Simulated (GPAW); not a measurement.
Consider BaBiO3 (R32).

```cif
data_structure
_symmetry_space_group_name_H-M 'P 1'
_symmetry_Int_Tables_number 1
_cell_length_a 4.4365
_cell_length_b 4.4365
_cell_length_c 4.4365
_cell_angle_alpha 90.074
_cell_angle_beta 90.074
_cell_angle_gamma 90.074
_cell_volume 87.32
loop_
_atom_site_label
_atom_site_type_symbol
_atom_site_fract_x
_atom_site_fract_y
_atom_site_fract_z
_atom_site_occupancy
Bi1 Bi 0.00000 0.00000 0.00000 1
Ba2 Ba 0.50000 0.50000 0.50000 1
O3 O 0.01086 0.50000 0.98914 1
O4 O 0.98914 0.01086 0.50000 1
O5 O 0.50000 0.98914 0.01086 1
```

Absorber: atom 3, with 2 Bi at 2.22 Å (linear, site symmetry 2). Method: GPAW, LDA, excited-electron core hole (neutral cell), 10-atom cell with 6.3 Å between holes, 4×4×4 k points, dipole transitions, Gaussian full width 0.9 eV up to 4 eV, rising linearly to 3.5 eV at 25 eV, without spin-orbit coupling.

Question: Predict the near-edge structure at the O K edge.

Main maxima up to 24 eV above the zero (height): 0.6 eV (0.42), 3.6 eV (2.77), 7.2 eV (1.45), 10.1 eV (1.08) and 14.5 eV (0.95). A K edge sees empty p states on the absorber. The total-energy difference is 532.57 eV. One term is added: -8.83 eV, since the hole is spin-paired here and a spin-polarised one costs that much less in the free atom (computed apart). The photon energy is then 523.74 eV. The functional leaves an error in such absolute values: in the free atom LDA prices this hole 4.1 eV below PBE (computed apart), and PBE is itself good to a few eV.

The O K spectrum (energy from the lowest empty level; intensity scaled to a mean of 1 over the first 20 eV):

```tsv
E (eV)	intensity
-2.00	0.00
-1.25	0.00
-0.50	0.03
0.25	0.33
1.00	0.27
1.75	0.16
2.50	0.62
3.25	2.45
4.00	2.66
4.75	2.37
5.50	1.80
6.25	1.39
7.00	1.44
7.75	1.22
8.50	0.73
9.25	0.83
10.00	1.07
10.75	0.96
11.50	0.65
12.25	0.52
13.00	0.62
13.75	0.83
14.50	0.95
15.25	0.85
16.00	0.70
16.75	0.61
17.50	0.58
18.25	0.63
19.00	0.72
19.75	0.79
20.50	0.86
21.25	0.95
22.00	1.04
22.75	1.14
23.50	1.24
24.25	1.37
25.00	1.48
25.75	1.53
26.50	1.48
27.25	1.33
28.00	1.15
28.75	0.98
29.50	0.89
30.25	0.88
31.00	0.95
31.75	1.04
```

The primitive cell holds an odd number of electrons, so a spin-paired run has to come out metallic; that is right for a metal, but some such compounds are magnetic or distorted insulators. The holes are only 6.3 Å apart, so the shape is probably not converged with cell size; no larger cell was run here. The mesh is coarse (0.31 Å⁻¹ between points), so small maxima may be mesh ripples. The structure is a computed Materials Project entry and may be a hypothetical form.

Wall times of the underlying runs (GPAW, LDA, BaBiO3, cutoff 500 eV), all on 4 MPI ranks of Intel Xeon Platinum 8488C (Sapphire Rapids), shared host:

| run | atoms | k-mesh | spectrum's k-mesh | empty bands | core hole | wall time |
| --- | --- | --- | --- | --- | --- | --- |
| SCF | 5 | 6×6×6 | – | – | – | 23 s |
| core-level spectrum | 10 | 3×3×3 | 4×4×4 | 107 | XCH | 1.8 min |

[Banner, clock and machine lines of the logs are left out without a mark of their own.]

[Logs are printed without paths, hosts, clocks, repeated set-up lines and the standing remarks that a program may print on its own settings, such as how far it seeks lower states.]

[Hosts, paths, dates, database ids (printed as entryN), source tags and the programs' standing remarks are cut or masked in the printed files.]

[Lists of maxima count a maximum above −3 eV only where it reaches 4 % of the highest in the window and stands out from its surroundings by 2 % of it (1.5 % where it reaches 55 %); shoulders and weaker maxima are passed over, and of the rest the first, up to two pre-edge ones and the few strongest are named.]
